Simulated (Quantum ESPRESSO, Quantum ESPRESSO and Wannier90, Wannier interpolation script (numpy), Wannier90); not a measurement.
# Ir: Hall response under strain

Aim: follow the Hall conductivities of Ir as the cell is strained.

Calculated with Quantum ESPRESSO and Wannier90; PBE, plane waves, spinors with spin–orbit coupling; Wannier interpolation.

The database entry behind the starting cell differs from later determinations by our own check (0.1 to 0.3 % short, probably kX units), so it need not match the best structure at ambient conditions.

**1. Set-up**

Symmetry: Fm-3m, No. 225, cubic system. The conventional cell has a = 3.831 Å, b = 3.831 Å, c = 3.831 Å, α = 90.00°, β = 90.00°, γ = 90.00°. Ir has 12 Ir at 2.71 Å nearest.

The cell is taken from the Crystallography Open Database. 

**2. SCF on spinors, Quantum ESPRESSO**

Without spin–orbit coupling the spin Hall conductivity of a non-magnetic crystal vanishes, so the run uses two-component states. It also sets the energy scale for the windows of the Wannier step.

Input file scf.in:

```
&control
  calculation = 'scf', prefix = 'w', outdir = './tmp', pseudo_dir = './pseudo'
/
&system
  ibrav = 0, nat = 1, ntyp = 1
  ecutwfc = 58
  occupations = 'smearing', smearing = 'fd', degauss = 0.003675
  nbnd = 29
  noncolin = .true., lspinorb = .true.
/
&electrons
  conv_thr = 1e-09, mixing_beta = 0.4, mixing_mode = 'plain', electron_maxstep = 100
/
CELL_PARAMETERS angstrom
 0.00000000 1.91560000 1.91560000
 1.91560000 0.00000000 1.91560000
 1.91560000 1.91560000 0.00000000
ATOMIC_SPECIES
 Ir 1.0 Ir.upf
ATOMIC_POSITIONS crystal
 Ir 0.00000000 0.00000000 0.00000000
K_POINTS automatic
 9 9 9 0 0 0
```

On the command line:

```
OMP_NUM_THREADS=1 mpirun -n 4 pw.x -nk 4 -in scf.in > scf.out
```

What it wrote:

```text
[excerpt: banner, timings and solver notes left out]
Program PWSCF v.7.5 starts
     bravais-lattice index     =            0
     lattice parameter (alat)  =       5.1194  a.u.
     unit-cell volume          =      94.8727 (a.u.)^3
     number of atoms/cell      =            1
     number of atomic types    =            1
     number of electrons       =        17.00
     number of Kohn-Sham states=           29
[...]
Called by electrons:
     Called by c_bands:
     Called by *egterg:
     Called by h_psi:
                                        0.00s GPU  (     298 calls)
     General routines
     Parallel routines
=------------------------------------------------------------------------------=
   JOB DONE.
=------------------------------------------------------------------------------=
=------------------------------------------------------------------------------=
   JOB DONE.
=------------------------------------------------------------------------------=
[key lines of the parts left out:]
!    total energy              =    -230.71653720 Ry
the Fermi energy is    26.1486 ev
convergence has been achieved in   7 iterations
```

It took 4.6 s on 4 MPI ranks of Arm Neoverse V2, shared host.

This step gave:

* Fermi energy: 26.15 eV

The run, held to time reversal, converged; its Fermi energy lies at 26.15 eV on this program's zero.

**3. States on the Wannier mesh**

This interface needs every point of a uniform mesh, without symmetry, and many empty states for the outer window.

Input file nscf.in:

```
&control
  calculation = 'nscf', prefix = 'w', outdir = './tmp', pseudo_dir = './pseudo', verbosity = 'low'
/
&system
  ibrav = 0, nat = 1, ntyp = 1
  ecutwfc = 58
  occupations = 'smearing', smearing = 'fd', degauss = 0.003675
  nbnd = 46
  noncolin = .true., lspinorb = .true.
  nosym = .true., noinv = .true.
/
&electrons
  conv_thr = 1e-09, mixing_beta = 0.4, mixing_mode = 'plain', electron_maxstep = 100, diago_full_acc = .true.
/
CELL_PARAMETERS angstrom
 0.00000000 1.91560000 1.91560000
 1.91560000 0.00000000 1.91560000
 1.91560000 1.91560000 0.00000000
ATOMIC_SPECIES
 Ir 1.0 Ir.upf
ATOMIC_POSITIONS crystal
 Ir 0.00000000 0.00000000 0.00000000
K_POINTS crystal
216
 0.0000000000 0.0000000000 0.0000000000 0.00462963
 0.0000000000 0.0000000000 0.1666666667 0.00462963
 0.0000000000 0.0000000000 0.3333333333 0.00462963
 ... (the rest of the uniform mesh)
```

On the command line:

```
OMP_NUM_THREADS=1 mpirun -n 4 pw.x -nk 4 -in nscf.in > nscf.out
```

What it wrote:

```text
[excerpt: banner, timings and solver notes left out]
[banner, memory and clock lines left out]
     bravais-lattice index     =            0
     lattice parameter (alat)  =       5.1194  a.u.
     unit-cell volume          =      94.8727 (a.u.)^3
     number of atoms/cell      =            1
     number of atomic types    =            1
     number of electrons       =        17.00
     number of Kohn-Sham states=           46
     kinetic-energy cutoff     =      58.0000  Ry
     charge density cutoff     =     232.0000  Ry
[...]
Dense  grid:     5769 G-vectors     FFT dimensions: (  25,  25,  25)
     The potential is recalculated from file :
     ./tmp/w.save/charge-density
     Starting wfcs are   20 randomized atomic wfcs +   26 random wfcs
     Band Structure Calculation
     End of band structure calculation
     Number of k-points >= 100: set verbosity='high' to print the bands.
     the Fermi energy is    25.7630 ev
     (compare with:    26.1486 eV, computed in scf)
     XML data file, pseudopotentials, collected wavefunctions
                                        0.00s GPU  (    2173 calls)
                                        0.00s GPU  (    2173 calls)
```

The job ended after 46 s (4 MPI ranks).

**4. Overlaps, projections and spin matrices**

Overlaps between neighbouring points give spreads and the position operator; the spin matrices serve the spin current.

Input file pw2wan.in:

```
&inputpp
  outdir = './tmp', prefix = 'w', seedname = 'w'
  write_mmn = .true., write_amn = .true., write_spn = .true., spn_formatted = .true.
/
```

On the command line:

```
OMP_NUM_THREADS=1 mpirun -n 4 pw2wannier90.x -in pw2wan.in > pw2wannier90.out
```

What it wrote:

```text
[excerpt: banner, timings and solver notes left out]
[banner, memory and clock lines left out]
     Reading nscf_save data
     ./tmp/w.save/
     IMPORTANT: XC functional enforced from input :
     Exchange-correlation= PBE
                           (   1   4   3   4   0   0   0)
     Any further DFT definition will be discarded
     Please, verify this is what you really want
     Reading collected, re-writing distributed wavefunctions
      Spin CASE ( non-collinear )
  Wannier mode is: standalone
  -----------------
  *** Reading nnkp
  -----------------
[...]
0.000000    0.000000    0.000000  1  1  1    1.000000
[... cut ...]
  *** Compute  A projections
  Number of local k points =      216
  AMN calculated
  ---------------
  *** Compute  M
  ---------------
  Number of local k points =      216
  MMN calculated
  ------------------
  *** Compute  Spin
  ------------------
  Number of local k points =      216
  SPIN calculated
  *** Orbital terms are not computed
  *** SHC terms are not computed
  ----------------
  *** Write bands
  ----------------
  *** Plot info is not printed
  *** Parity info is not printed
  ------------
  *** Stop pp
  ------------
     Internal routines:
     Internal routines:
```

Run time: 12 s. Hardware: 4 MPI ranks.

**5. Wannier90**

The subspace is chosen for smoothness across the zone with the frozen states kept; with no localisation steps the functions are the projections of the trial orbitals on that subspace.

Input file w.win:

```
num_wann = 18
num_bands = 38
exclude_bands = 1-8
dis_win_max = 69.41
dis_froz_max = 29.15
dis_num_iter = 100
dis_conv_tol = 1e-7
dis_mix_ratio = 0.8
num_iter = 0
conv_tol = 1e-6
conv_window = 4
num_print_cycles = 50
guiding_centres = true
spinors = true
spn_formatted = true
write_u_matrices = true
begin projections
f=0.000000,0.000000,0.000000:s;p;d
end projections
begin unit_cell_cart
ang
 0.00000000 1.91560000 1.91560000
 1.91560000 0.00000000 1.91560000
 1.91560000 1.91560000 0.00000000
end unit_cell_cart
begin atoms_frac
Ir 0.00000000 0.00000000 0.00000000
end atoms_frac
mp_grid = 6 6 6
begin kpoints
 0.0000000000 0.0000000000 0.0000000000
 0.0000000000 0.0000000000 0.1666666667
 0.0000000000 0.0000000000 0.3333333333
 ... (the rest of the uniform mesh)
end kpoints
```

On the command line:

```
OMP_NUM_THREADS=1 mpirun -n 4 wannier90.x w > wannier90.out
```

What it wrote:

```text
[excerpt: banners, tables of k-points and intermediate centres left out]
                                    SYSTEM
                                    ------
                              Lattice Vectors (Ang)
                    a_1     0.000000   1.915600   1.915600
                    a_2     1.915600   0.000000   1.915600
                    a_3     1.915600   1.915600   0.000000
                   Unit Cell Volume:      14.05868  (Ang^3)
                        Reciprocal-Space Vectors (Ang^-1)
                    b_1    -1.640005   1.640005   1.640005
[...]
 All done: wannier90 exiting
```

Read from the output:

```yaml
gauge_invariant_spread: 14.66 Å²
diagonal_spread: 0.003193 Å²
off_diagonal_spread: 10.53 Å²
total_spread: 25.19 Å²
```

Interpolated by postw90 (geninterp) along a path through the zone, the model misses the run's bands near the Fermi energy by 13 meV r.m.s. (95 meV at most).

**6. Sums over the zone**

Now the model is summed over the zone. Several meshes show the convergence; the finer ones use the symmetry of the state to skip equivalent points.

A script takes Wannier90's subspace and gauge as they are, with no iterations of its own, and reads the exact spin matrices. Pairs of states closer than 0.02 eV are damped in the spin and orbital sums (the key broadening serves the optics alone). Meshes are rounded to multiples of the Wannier mesh, and the results are averaged over the point group, which imposes its zeros and equalities. The key l_leaves_out drops the listed p shells from the orbital operator. 

Input file berry.in:

```
seed = w
model = wannier90
reduce_mesh = true
fermi_energy = 26.14858
temperature = 100
threads = 4
electrons = 9
meshes = 42 42 42  96 96 96  144 144 144
outer_window = 14.75 69.41
frozen_window = 14.75 29.15
l_leaves_out = 2  # p shells of the metals
broadening = 0.1
```

On the command line:

```
python berry.py berry.in
```

What it wrote:

```text
Wannier interpolation of Berry-phase quantities

 bands 38, functions 18, k-points 216 (6 6 6), neighbours 8
 states in the outer window: 32 to 36; frozen: 10 to 12
 subspace: Omega_I = 14.6599 A^2 [...]; least singular value of the projections 8.85e-02; [...]; share on the trial orbitals 0.9891
 total spread 25.1916 A^2
   n      centre (A)                     spread (A^2)
   1    0.0000    0.0000    0.0000     1.9296
   2    0.0000    0.0000    0.0000     1.9296
   3    0.0000    0.0000    0.0000     2.1264
   4    0.0000    0.0000    0.0000     2.1264
   5    0.0000    0.0000    0.0000     2.1265
   6    0.0000    0.0000    0.0000     2.1265
[...]
sums are averaged over 96 operations of the point group (48 with time reversal)
 Fermi level of the model for 9 electrons at 100 K: 26.1850 eV (+36 meV from the typed one)
 model ready after 3 s

 anomalous Hall conductivity at the Fermi level (S/cm)
   mesh            T = 0: yz          zx          xy    |  T: yz          zx          xy       seconds   points summed
   42   42   42          0.0         0.0         0.0  |         0.0         0.0         0.0       9.0     74088
   96   96   96          0.0         0.0         0.0  |         0.0         0.0         0.0       4.0     31320
  144  144  144          0.0         0.0         0.0  |         0.0         0.0         0.0      10.6     89208
 mesh 42 42 42: spin Hall z:xy x:yz y:zx     281.1     281.1     281.1; orbital    3652.4    3652.4    3652.4; Nernst   0.000   0.000   0.000
 mesh 96 96 96: spin Hall z:xy x:yz y:zx     279.6     279.6     279.6; orbital    3653.8    3653.8    3653.8; Nernst   0.000   0.000   0.000
 mesh 144 144 144: spin Hall z:xy x:yz y:zx     286.9     286.9     286.9; orbital    3647.3    3647.3    3647.3; Nernst   0.000   0.000   0.000
 largest part removed by the averaging on the shifted mesh 42 42 42 (noise of model and mesh): ahc 0, shc 20, ohc 14

 at the Fermi level, T = 100 K: states below 9.001, density of states 0.856 /eV a cell
[...]
plasma energies xx yy zz (eV):    9.670    9.670    9.670
[...]
spin Hall conductivity ((hbar/e) S/cm); rows current, columns field
   x         0.0        0.0        0.0
             0.0        0.0      286.9
             0.0     -286.9        0.0
   y         0.0        0.0     -286.9
             0.0        0.0        0.0
           286.9        0.0        0.0
   z         0.0      286.9        0.0
          -286.9        0.0        0.0
             0.0        0.0        0.0
 orbital (atom-centred) Hall conductivity ((hbar/e) S/cm); rows current, columns field
   x         0.0        0.0        0.0
             0.0        0.0     3647.3
             0.0    -3647.3        0.0
   y         0.0        0.0    -3647.3
             0.0        0.0        0.0
          3647.3        0.0        0.0
   z         0.0     3647.3        0.0
         -3647.3        0.0        0.0
             0.0        0.0        0.0
[...]
done after 27 s
```

The job ended after 27 s (4 threads; peak memory 0.26 GiB).

Counting electrons on the dense mesh moves the Fermi energy by +36 meV from the typed one; the mesh and smearing of the self-consistent run and the miss of the model all enter. All sums of the script use the moved value.

The model follows the run's bands within 1.5 eV of the Fermi energy to 13 meV r.m.s. and 95 meV at worst, inside the 50 and 400 meV that were set as limits.

On the meshes from coarse to fine the spin Hall component z:xy at 100 K reads 281, 280 and 287 (hbar/e) S/cm. The last step changes it by about 3 %, so at the Fermi energy the sum has settled for this model.

T = 100 K, mesh [144, 144, 144]. The spin Hall conductivity, z:xy = x:yz = y:zx by shift of the Fermi energy, zero at the neutral filling:

```csv
shift of the Fermi energy (eV),"spin Hall conductivity, z:xy = x:yz = y:zx ((hbar/e) S/cm)"
-1.50,-513
-1.35,-619
-1.20,-712
-1.05,-512
-0.95,-423
-0.80,-328
-0.65,-241
-0.50,-148
-0.35,-43.4
-0.20,78.5
-0.05,227
0.00,287
0.05,343
0.20,549
0.35,759
0.50,973
0.65,1248
0.80,1740
0.95,1987
1.05,1977
1.20,1859
1.35,1666
1.50,1480
```

**7. The state with spin–orbit coupling, Quantum ESPRESSO**

The cell is changed (volume strain +0.060, counted from the unstrained cell), and the chain is run anew.

The cell differs from the one that the last finished run ended in (a 2.709 → 2.762 Å, b 2.709 → 2.762 Å, c 2.709 → 2.762 Å).

Edit scf.in of step 2 so:

```diff
@@ -14,5 +14,5 @@
 CELL_PARAMETERS angstrom
- 0.00000000 1.91560000 1.91560000
- 1.91560000 0.00000000 1.91560000
- 1.91560000 1.91560000 0.00000000
+ 0.00000000 1.95317032 1.95317032
+ 1.95317032 0.00000000 1.95317032
+ 1.95317032 1.95317032 0.00000000
 ATOMIC_SPECIES
```

On the command line:

```
OMP_NUM_THREADS=1 mpirun -n 4 pw.x -nk 4 -in scf.in > scf.out
```

What it wrote:

```text
[excerpt: banner, timings and solver notes left out]
[banner, memory and clock lines left out]
     bravais-lattice index     =            0
     lattice parameter (alat)  =       5.2198  a.u.
     unit-cell volume          =     100.5650 (a.u.)^3
     number of atoms/cell      =            1
     number of atomic types    =            1
     number of electrons       =        17.00
     number of Kohn-Sham states=           29
[...]
The total energy is F=E-TS. E is the sum of the following terms:
     one-electron contribution =     -37.91500769 Ry
     hartree contribution      =      30.49471435 Ry
     xc contribution           =     -43.80026261 Ry
     ewald contribution        =    -179.49615063 Ry
     convergence has been achieved in   7 iterations
     XML data file, charge density, pseudopotentials, collected wavefunctions
                                        0.00s GPU  (     308 calls)
                                        0.00s GPU  (     308 calls)
[key lines of the parts left out:]
!    total energy              =    -230.71695757 Ry
the Fermi energy is    24.2997 ev
```

Elapsed: 4.7 s, on 4 MPI ranks; 18 s of CPU time.

This step gave:

```yaml
fermi_energy: 24.30 eV
```

The run, held to time reversal, converged; its Fermi energy lies at 24.30 eV on this program's zero.

**8. Wannier90**

Wannier90 is run for this member, with no localisation steps.

Edit w.win of step 5 so:

```diff
@@ -3,4 +3,4 @@
 exclude_bands = 1-8
-dis_win_max = 69.41
-dis_froz_max = 29.15
+dis_win_max = 65.98
+dis_froz_max = 27.3
 dis_num_iter = 100
@@ -21,5 +21,5 @@
 ang
- 0.00000000 1.91560000 1.91560000
- 1.91560000 0.00000000 1.91560000
- 1.91560000 1.91560000 0.00000000
+ 0.00000000 1.95317032 1.95317032
+ 1.95317032 0.00000000 1.95317032
+ 1.95317032 1.95317032 0.00000000
 end unit_cell_cart
```

On the command line:

```
OMP_NUM_THREADS=1 mpirun -n 4 wannier90.x w > wannier90.out
```

What it wrote:

```text
[excerpt: banners, tables of k-points and intermediate centres left out]
                                    SYSTEM
                                    ------
                              Lattice Vectors (Ang)
                    a_1     0.000000   1.953170   1.953170
                    a_2     1.953170   0.000000   1.953170
                    a_3     1.953170   1.953170   0.000000
                   Unit Cell Volume:      14.90220  (Ang^3)
                        Reciprocal-Space Vectors (Ang^-1)
                    b_1    -1.608458   1.608458   1.608458
[...]
 All done: wannier90 exiting
```

This step gave:

```
gauge-invariant spread : 14.85 Å²
diagonal spread        : 0.002959 Å²
off-diagonal spread    : 10.65 Å²
total spread           : 25.51 Å²
```

Interpolated by postw90 (geninterp) along a path through the zone, the model misses the run's bands near the Fermi energy by 12 meV r.m.s. (83 meV at most).

(Continued in part 2 of 2.)

[Logs and program files are shortened in this print: banners, set-up blocks, solver, clock and traceback lines can be left out without a mark of their own.]

[Logs are printed without paths, hosts, clocks, repeated set-up lines and the standing remarks that a program may print on its own settings, such as how far it seeks lower states.]

[Hosts, paths, dates, database ids (printed as entryN), source tags and the programs' standing remarks are cut or masked in the printed files.]

[Where a cell is said to come from a database of computed structures, the database is the Materials Project.]

[Lattice constants of own cells that a recipe calls measured were typed without a cited source.]
